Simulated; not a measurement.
# Phonons of ZrRu (Pm-3m) against volume, part 2 of 2

Wanted: mode Grüneisen parameters of ZrRu (Pm-3m).

DFT PBEsol, scalar-relativistic, plane waves, PAW; PAW set soft_1.

So far, highest frequency on the path or at a solved wavevector (cm⁻¹): step 2 (response at finite wavevector) 279.

### 4. Phonons at the other volume, volume ratio 0.97

The phonons are repeated at this volume on the same k and q meshes.

Contents of input.yaml:

```yaml
crystal:
  lattice:
    - [3.1993028463, 0.0, 0.0]
    - [0.0, 3.1993028463, 0.0]
    - [0.0, 0.0, 3.1993028463]
  atoms:
    - { symbol: Zr, position: [0.5, 0.5, 0.5] }
    - { symbol: Ru, position: [0.0, 0.0, 0.0] }
kpoints:
  mp_grid: { grid: [16, 16, 16] }
hamiltonian:
  xc: pbesol
  pseudopotentials: { kind: paw, paw: { folder: soft_1 }, xc_functional: pbe }
scf:
  occupations: { method: methfessel_paxton, width: 0.2 }
output:
  eigenvalues: true
phonons:
  method: dfpt
  qmesh: [4, 4, 4]
  temperatures: { t_max: 1000, t_step: 50 }
  qpath:
    path:
      - [[0.0, 0.0, 0.0], [0.0, 0.5, 0.0], [0.5, 0.5, 0.0], [0.0, 0.0, 0.0], [0.5, 0.5, 0.5], [0.0, 0.5, 0.0]]
      - [[0.5, 0.5, 0.5], [0.5, 0.5, 0.0]]
    npoints: 10
```

Started as:

```
$ dft run input.yaml --threads 4 --pin off --max-ram 10240MiB --backend cpu --events-out ev --progress --plain --runs-dir out
```

Numbers of over 12 decimals in the logs are rounded to 6 here.

The program printed:

```text
[...]
Crystal: 2 atoms, lattice volume = 32.747 Å³
Basis set: ecut = 420 eV, 619 PW (Γ), exchange–correlation on 48×48×48 points (8 copies of the dense FFT grid, shifted against one another)
Bands: 18, of which v1, the nominal top of the filled ones, is band 14 counted from 1 (13 counted from 0)
Symmetry: 48 space group operations
k-points: 165 of 4096
[...]
SCF iter   1: F=—  HF=-9951.470625 eV  |F-HF|=—  |Δ(HF+E_count)|=         —  Δρ=2.65e-1  dr2=3.98e1  ethr=3.10e-3  ⟨swp⟩=4.7  Hψ=11939  notcnv=0
[...]
SCF iter  10: F=-9946.459324 eV  HF=-9946.459324 eV  |F-HF|=0.00e0  |Δ(HF+E_count)|=  3.09e-11  S|Δr|=    0.00e0  Δρ=8.40e-8  dr2=1.35e-12  ethr=1.00e-12  ⟨swp⟩=3.8  Hψ=14011  notcnv=0
SCF 1 converged in 10 iterations: F = -9946.459324 eV  dr2 = 1.35e-12
[...]
SCF iter   4: F=-9946.459324 eV  HF=-9946.459324 eV  |F-HF|=0.00e0  |Δ(HF+E_count)|=  3.64e-12  S|Δr|=    0.00e0  Δρ=4.69e-8  dr2=4.77e-13  ethr=1.00e-12  ⟨swp⟩=2.0  Hψ=5541  notcnv=0
SCF 2 converged in 4 iterations: F = -9946.459324 eV  dr2 = 4.77e-13
[...]
NSCF: frozen V_eff on 165 k-points
[...]
SCF converged after 10 iterations
[...]
Free energy (F): -9946.459324 eV
[...]
Internal energy: -9946.460315 eV  (E = F + TS)
E sigma→0 (E₀):  -9946.459571 eV
Entropy (-TS):   0.000991 eV (0.496 meV/atom)
Fermi energy:    19.797015 eV
[...]
--- Band table (eV; the first three rows and the last of 165) ---
  k-point 0: bands = [... 10 lower, 14.6006, 18.0566, 18.0566, 18.0566, 21.6518, 21.6518, 24.9573, 24.9573]
  k-point 1: bands = [... 10 lower, 14.6725, 18.0482, 18.0482, 18.0804, 21.5498, 21.6893, 24.6356, 24.6356]
  k-point 2: bands = [... 10 lower, 14.8800, 18.0267, 18.0267, 18.1500, 21.2591, 21.7929, 23.9336, 23.9336]
  k-point 164: bands = [... 10 lower, 17.0040, 17.7315, 17.7315, 17.7315, 19.9047, 19.9047, 25.3544, 25.3544]
[...]
ASR residual: 1.117e-4 → 0.000e0 eV/Å²; symmetrization residual: 4.284e-6 eV/Å²
  ASR residual per site (eV/Å²): 1.21e-5 1.12e-4
  Γ frequencies (cm⁻¹): 0.00 0.00 0.00 204.08 204.08 204.08
--- Phonons (arbitrary-q DFPT): 10 irreducible q on the 4×4×4 mesh ---
[...]
interpolated dispersion: 62 rows × 6 modes
[...]
```

The job ended after 10 min (4 threads of Arm Neoverse V1, shared host; peak memory 3.3 GiB).

Numbers from this step:

```yaml
sum_rule_residual_before_enforcement: 1.12e-4 eV/Å²
highest_frequency_on_the_path_or_at_a_solved_wavevector: 288.5 cm⁻¹
mean_frequency: 180.9 cm⁻¹
debye_temperature_second_moment: 347 K
logarithmic_mean_frequency: 173.8 cm⁻¹
highest_optical_mode_at_the_zone_centre_no_lo_to_term: 204.1 cm⁻¹
lowest_optical_zone_centre_mode: 204.1 cm⁻¹
lowest_mode_on_the_q_mesh_acoustic_modes_at_gamma_apart: 71.79 cm⁻¹
zero_point_energy_per_atom: 33.65 meV
heat_capacity_at_300_k: 23.36 J/(mol atoms K)
vibrational_entropy_at_300_k: 30.29 J/(mol atoms K)
```

Frequencies (cm⁻¹) solved at each irreducible wavevector; negative means imaginary. Frequencies by wavevector, by row:

| q in reciprocal lattice units | star | mode 1 | mode 2 | mode 3 | mode 4 | mode 5 | mode 6 |
| --- | --- | --- | --- | --- | --- | --- | --- |
| 0 0 0 | 1 | 0 | 0 | 0 | 204.1 | 204.1 | 204.1 |
| 0 0 0.25 | 6 | 71.8 | 71.8 | 144.1 | 191.6 | 191.6 | 238.8 |
| 0 0 -0.5 | 3 | 119.1 | 119.1 | 165.1 | 165.1 | 195.7 | 288.5 |
| 0 0.25 0.25 | 12 | 100.8 | 115.5 | 175 | 183.8 | 216 | 225.5 |
| 0 0.25 -0.5 | 12 | 135.3 | 157 | 165 | 171 | 214.3 | 262.1 |
| 0 -0.5 -0.5 | 3 | 146.9 | 157.6 | 174.7 | 174.7 | 244.1 | 244.1 |
| 0.25 0.25 0.25 | 8 | 138.3 | 138.3 | 186.4 | 210.7 | 216 | 216 |
| 0.25 0.25 -0.5 | 12 | 161 | 174.8 | 175.6 | 180.1 | 217 | 246.7 |
| 0.25 -0.5 -0.5 | 6 | 182.5 | 182.5 | 183.1 | 186.9 | 238.7 | 238.7 |
| -0.5 -0.5 -0.5 | 1 | 201.3 | 201.3 | 201.3 | 227 | 227 | 227 |

The highest optical mode at the zone centre (no LO-TO term) is 204.1 cm⁻¹, +13.1 cm⁻¹ against the base run.

### 5. Relaxing at another volume, volume ratio 1.03

The volume is scaled by 1.03 and held; symmetry leaves nothing to relax, so this is a single point. The modes can then be followed against volume.

input.yaml, the sections that differ from step 4:

```yaml
crystal:
  lattice:
    - [3.2639526451, 0.0, 0.0]
    - [0.0, 3.2639526451, 0.0]
    - [0.0, 0.0, 3.2639526451]
  atoms:
    - { symbol: Zr, position: [0.5, 0.5, 0.5] }
    - { symbol: Ru, position: [0.0, 0.0, 0.0] }
output:
  forces: true
  stress: true
  eigenvalues: true
  write_density: true
  write_potential: true
  elf: true
  volumetric_format: npy
# kpoints, hamiltonian, scf: as in step 4
# phonons: removed
```

The program printed:

```text
[...]
Crystal: 2 atoms, lattice volume = 34.772 Å³
Basis set: ecut = 420 eV, 691 PW (Γ), exchange–correlation on 48×48×48 points (8 copies of the dense FFT grid, shifted against one another)
Bands: 18, of which v1, the nominal top of the filled ones, is band 14 counted from 1 (13 counted from 0)
Symmetry: 48 space group operations
[...]
k-points: 165 of 4096
[...]
--- Band table (eV; the first three rows and the last of 165) ---
  k-point 0: bands = [... 10 lower, 13.6802, 16.8503, 16.8503, 16.8503, 20.2075, 20.2075, 23.2565, 23.2565]
  k-point 1: bands = [... 10 lower, 13.7443, 16.8422, 16.8422, 16.8723, 20.1171, 20.2406, 22.9668, 22.9668]
  k-point 2: bands = [... 10 lower, 13.9284, 16.8211, 16.8211, 16.9368, 19.8583, 20.3307, 22.3268, 22.3268]
  k-point 164: bands = [... 10 lower, 15.7818, 16.5427, 16.5427, 16.5427, 18.5300, 18.5300, 23.6376, 23.6376]
[key lines of the parts left out:]
SCF converged after 8 iterations
Free energy (F): -9946.461271 eV
Fermi energy:    18.446634 eV
P = ⅓ Tr σ = -5.5335 GPa (-55.335 kbar)
```

Elapsed: 2.4 s, on 4 threads; peak memory 0.46 GiB; 8.6 s of CPU time.

Numbers from this step:

```yaml
pressure: -5.533 GPa
volume_per_atom: 17.39 Å³
```

The run ends at a pressure of -5.53 GPa.

### 6. Phonons at the other volume, volume ratio 1.03

The phonons are repeated at this volume on the same k and q meshes.

input.yaml, the sections that differ from step 5:

```yaml
output:
  eigenvalues: true
phonons:
  method: dfpt
  qmesh: [4, 4, 4]
  temperatures: { t_max: 1000, t_step: 50 }
  qpath:
    path:
      - [[0.0, 0.0, 0.0], [0.0, 0.5, 0.0], [0.5, 0.5, 0.0], [0.0, 0.0, 0.0], [0.5, 0.5, 0.5], [0.0, 0.5, 0.0]]
      - [[0.5, 0.5, 0.5], [0.5, 0.5, 0.0]]
    npoints: 10
# crystal, kpoints, hamiltonian, scf: as in step 5
```

The program printed:

```text
[...]
Crystal: 2 atoms, lattice volume = 34.772 Å³
Basis set: ecut = 420 eV, 691 PW (Γ), exchange–correlation on 48×48×48 points (8 copies of the dense FFT grid, shifted against one another)
Bands: 18, of which v1, the nominal top of the filled ones, is band 14 counted from 1 (13 counted from 0)
Symmetry: 48 space group operations
k-points: 165 of 4096
[...]
k-point 164: bands = [... 10 lower, 15.7818, 16.5427, 16.5427, 16.5427, 18.5299, 18.5299, 23.6376, 23.6376, ... 4 higher]
[...]
ASR residual: 5.598e-5 → 0.000e0 eV/Å²; symmetrization residual: 3.076e-5 eV/Å²
  ASR residual per site (eV/Å²): 8.69e-6 5.60e-5
  Γ frequencies (cm⁻¹): 0.00 0.00 0.00 178.17 178.17 178.17
--- Phonons (arbitrary-q DFPT): 10 irreducible q on the 4×4×4 mesh ---
[...]
interpolated dispersion: 62 rows × 6 modes
[...]
[key lines of the parts left out:]
SCF converged after 10 iterations
Free energy (F): -9946.461271 eV
Fermi energy:    18.446598 eV
```

Wall time 11 min (4 threads); peak memory 3.7 GiB; 43 min of CPU time.

This step gave:

* sum-rule residual before enforcement: 5.60e-5 eV/Å²
* highest frequency on the path or at a solved wavevector: 269.5 cm⁻¹
* mean frequency: 163.8 cm⁻¹
* Debye temperature (second moment): 313 K
* logarithmic mean frequency: 157.7 cm⁻¹
* highest optical mode at the zone centre (no LO-TO term): 178.2 cm⁻¹
* lowest optical zone-centre mode: 178.2 cm⁻¹
* lowest mode on the q mesh (acoustic modes at Γ apart): 64.6 cm⁻¹
* zero-point energy per atom: 30.46 meV
* heat capacity at 300 K: 23.63 J/(mol atoms K)
* vibrational entropy at 300 K: 32.58 J/(mol atoms K)

Frequencies (cm⁻¹) solved at each irreducible wavevector; negative means imaginary. Frequencies by wavevector, by row:

| q in reciprocal lattice units | star | mode 1 | mode 2 | mode 3 | mode 4 | mode 5 | mode 6 |
| --- | --- | --- | --- | --- | --- | --- | --- |
| 0 0 0 | 1 | 0 | 0 | 0 | 178.2 | 178.2 | 178.2 |
| 0 0 0.25 | 6 | 64.6 | 64.6 | 131.5 | 168.1 | 168.1 | 220.4 |
| 0 0 -0.5 | 3 | 104.2 | 104.2 | 148.9 | 148.9 | 179 | 269.4 |
| 0 0.25 0.25 | 12 | 90.5 | 110.6 | 157.6 | 162.6 | 196.3 | 204.2 |
| 0 0.25 -0.5 | 12 | 119 | 148.5 | 149.2 | 155.9 | 187.6 | 238.9 |
| 0 -0.5 -0.5 | 3 | 128.7 | 141.2 | 164.8 | 164.8 | 213.7 | 213.7 |
| 0.25 0.25 0.25 | 8 | 129.7 | 129.7 | 168.9 | 190.2 | 190.2 | 194.3 |
| 0.25 0.25 -0.5 | 12 | 153.5 | 160 | 160.8 | 162.8 | 188.9 | 222.4 |
| 0.25 -0.5 -0.5 | 6 | 165 | 169.6 | 169.6 | 169.8 | 212.2 | 212.2 |
| -0.5 -0.5 -0.5 | 1 | 182.2 | 182.2 | 182.2 | 207.5 | 207.5 | 207.5 |

The highest optical mode at the zone centre (no LO-TO term) is 178.2 cm⁻¹, -12.8 cm⁻¹ against the base run.

### 7. Grüneisen parameters

The Grüneisen parameter of a mode is minus the logarithmic change of its frequency with volume, −d ln ω / d ln V; weighted by heat capacity it gives the expansion.

Numbers from this step:

```
bulk modulus : 199.8 GPa
```

Phonon branches along the path, in cm⁻¹:

| point | branch 1 | branch 2 | branch 3 | branch 4 | branch 5 | branch 6 |
| --- | --- | --- | --- | --- | --- | --- |
| Γ | 0 | 0 | 0 | 191 | 191 | 191 |
| halfway | 68 | 68 | 138 | 180 | 180 | 230 |
| X | 112 | 112 | 157 | 157 | 187 | 279 |
| halfway | 127 | 153 | 157 | 164 | 201 | 250 |
| M | 138 | 149 | 170 | 170 | 228 | 228 |
| halfway | 96 | 113 | 166 | 173 | 210 | 211 |
| Γ | 0 | 0 | 0 | 191 | 191 | 191 |
| halfway | 134 | 134 | 178 | 202 | 203 | 203 |
| R | 192 | 192 | 192 | 217 | 217 | 217 |
| halfway | 157 | 168 | 168 | 171 | 203 | 234 |
| X | 112 | 112 | 157 | 157 | 187 | 279 |
| jump to R | 192 | 192 | 192 | 217 | 217 | 217 |
| halfway | 174 | 176 | 176 | 178 | 225 | 225 |
| M | 138 | 149 | 170 | 170 | 228 | 228 |

The same for volume x 0.97:

| point | branch 1 | branch 2 | branch 3 | branch 4 | branch 5 | branch 6 |
| --- | --- | --- | --- | --- | --- | --- |
| Γ | 0 | 0 | 0 | 204 | 204 | 204 |
| X | 119 | 119 | 165 | 165 | 196 | 288 |
| M | 147 | 158 | 175 | 175 | 244 | 244 |
| Γ | 0 | 0 | 0 | 204 | 204 | 204 |
| R | 201 | 201 | 201 | 227 | 227 | 227 |
| X | 119 | 119 | 165 | 165 | 196 | 288 |
| R | 201 | 201 | 201 | 227 | 227 | 227 |
| M | 147 | 158 | 175 | 175 | 244 | 244 |

The same for volume x 1.03:

| point | branch 1 | branch 2 | branch 3 | branch 4 | branch 5 | branch 6 |
| --- | --- | --- | --- | --- | --- | --- |
| Γ | 0 | 0 | 0 | 178 | 178 | 178 |
| X | 104 | 104 | 149 | 149 | 179 | 270 |
| M | 129 | 141 | 165 | 165 | 214 | 214 |
| Γ | 0 | 0 | 0 | 178 | 178 | 178 |
| R | 182 | 182 | 182 | 208 | 208 | 208 |
| X | 104 | 104 | 149 | 149 | 179 | 270 |
| R | 182 | 182 | 182 | 208 | 208 | 208 |
| M | 129 | 141 | 165 | 165 | 214 | 214 |

The first set of phonon branches as a text plot (rows in cm⁻¹):

```
    282 |       **                                       *
    270 |      *  *                                    **
    258 |     *    *                                  *
    246 |    *      *                                *
    234 |   *        ***                            *
    222 |             * ***                 ********      *******
    210 |  *        **     ****          *****  ****      *
    198 |**        *           *** ******         * ***    *
    186 |***   ****            *****        ********   ******
    174 |   ***       *********         ****      ***       *****
    162 |      ******** ******         *           *******    *
    150 |    *      *******   *          **          *        ***
    138 |   *     ** ****            ** *             *         *
    126 |          **    ****                          *
    114 |      ****        *** *       *                **
    102 |
     90 |  *  *              **     *
     78 |    *                * *    **
     66 | * *                  *
     54 |                      *   **
     42 |  *                    **
     30 |**                        *
     18 |*                       *
      6 |                         *
         Γ      X      M          Γ            R        X|R     M
```

Mode Grueneisen parameter -dln(w)/dln(V), modes matched by rank; at Γ the acoustic branches take the value of a neighbouring point of the path. The mode Grüneisen parameters at the labelled points ():

| point | branch 1 | branch 2 | branch 3 | branch 4 | branch 5 | branch 6 |
| --- | --- | --- | --- | --- | --- | --- |
| Γ | 1.85 | 1.85 | 1.26 | 2.26 | 2.26 | 2.26 |
| halfway | 1.76 | 1.76 | 1.52 | 2.18 | 2.18 | 1.34 |
| X | 2.23 | 2.23 | 1.72 | 1.72 | 1.49 | 1.14 |
| halfway | 2.14 | 0.93 | 1.69 | 1.54 | 2.22 | 1.54 |
| M | 2.20 | 1.83 | 0.97 | 0.97 | 2.22 | 2.22 |
| halfway | 1.80 | 0.72 | 1.74 | 2.04 | 1.59 | 1.65 |
| Γ | 1.74 | -0.15 | 1.79 | 2.26 | 2.26 | 2.26 |
| halfway | 1.07 | 1.07 | 1.64 | 1.71 | 2.13 | 1.76 |
| R | 1.66 | 1.66 | 1.66 | 1.50 | 1.50 | 1.50 |
| halfway | 0.79 | 1.47 | 1.47 | 1.68 | 2.31 | 1.73 |
| X | 2.23 | 2.23 | 1.72 | 1.72 | 1.49 | 1.14 |
| jump to R | 1.66 | 1.66 | 1.66 | 1.50 | 1.50 | 1.50 |
| halfway | 1.68 | 1.22 | 1.27 | 1.60 | 1.96 | 1.96 |
| M | 2.20 | 1.83 | 0.97 | 0.97 | 2.22 | 2.22 |

The mode Grüneisen parameters as a text plot (rows in , shown from 0.3 to 2.3 only):

```
   2.23 |***    **    ***      ***** **            * *   *      *
   2.15 |   ** *  ***** **    *  *     **                     ***
   2.07 |        * *  *  *   * *   **                 * *
   1.99 | *   *           *        ***** **       *          * *
   1.91 |     *      *    ***              *
   1.83 |*        *   **** ******    **  ****     **   *    * ***
   1.75 | **** *******       ** *** *   *        *  *  *** *  *
   1.67 |         **       *** *       **   ************  ** *
   1.59 |     *              * *             *  *    ** * * **
   1.51 |   ** ***         ** *      ***    ******  **   ****
   1.43 |         ***                       *    ***  *    *
   1.35 |  **                                               *
   1.27 |**       *  *                   ***          **     *
   1.19 |    **  *        *                       *     *    *
   1.11 |      **  *  *                 ***              *    *
   1.03 |                *                                     *
   0.95 |              ****            *           *            *
   0.87 |            **    **                        *
   0.79 |           *                **             *
   0.71 |                    *
   0.63 |
   0.55 |                           *
   0.47 |                     *
   0.39 |                          *
         Γ      X      M          Γ            R        X|R     M
```

(dS/dlnV)/C_V. Table of thermodynamic Grueneisen parameter by temperature:

| temperature (K) | thermodynamic Grueneisen parameter |
| --- | --- |
| 50 | 1.53 |
| 100 | 1.60 |
| 150 | 1.61 |
| 200 | 1.62 |
| 250 | 1.62 |
| 300 | 1.62 |
| 350 | 1.62 |
| 400 | 1.62 |
| 450 | 1.62 |
| 500 | 1.62 |
| 550 | 1.62 |
| 600 | 1.62 |
| 650 | 1.62 |
| 700 | 1.62 |
| 750 | 1.62 |
| 800 | 1.62 |
| 850 | 1.62 |
| 900 | 1.62 |
| 950 | 1.62 |
| 1000 | 1.62 |

Gamma C_V/(B V) at the static volume. Volume expansion against temperature:

| temperature (K) | volume expansion (1e-6/K) |
| --- | --- |
| 50 | 4 |
| 100 | 12.0 |
| 150 | 15.7 |
| 200 | 17.4 |
| 250 | 18.3 |
| 300 | 18.8 |
| 350 | 19.1 |
| 400 | 19.3 |
| 450 | 19.4 |
| 500 | 19.5 |
| 550 | 19.6 |
| 600 | 19.6 |
| 650 | 19.7 |
| 700 | 19.7 |
| 750 | 19.8 |
| 800 | 19.8 |
| 850 | 19.8 |
| 900 | 19.8 |
| 950 | 19.8 |
| 1000 | 19.8 |

### 8. Results

| Item | Value |
| --- | --- |
| bulk modulus | 200 GPa |
| thermodynamic Grüneisen parameter at 300 K | 1.621 |
| volume expansion at 300 K, estimated | 18.75 × 10⁻⁶ K⁻¹ |

**Reading.** By this estimate the volume grows by 18.8 × 10⁻⁶ per kelvin at 300 K. The highest optical mode at Γ goes from 204 to 178 cm⁻¹ as the cell grows, a Grüneisen parameter of 2.26. Mode parameters on the path run from -0.15 to 2.3, with a median of 1.7. Branches are matched by rank, so values near crossings are rough. The expansion is the Grüneisen estimate at the static volume, with the static bulk modulus. With no gap, or one that is small against the smearing, the frequencies hang on the k mesh and the smearing, most of all near Kohn anomalies. The PAW files were made for PBE and serve the other functionals too.

[Logs are printed without paths, hosts, clocks, repeated set-up lines and the standing remarks that a program may print on its own settings, such as how far it seeks lower states.]

[Hosts, paths, dates, database ids (printed as entryN), source tags and the programs' standing remarks are cut or masked in the printed files.]
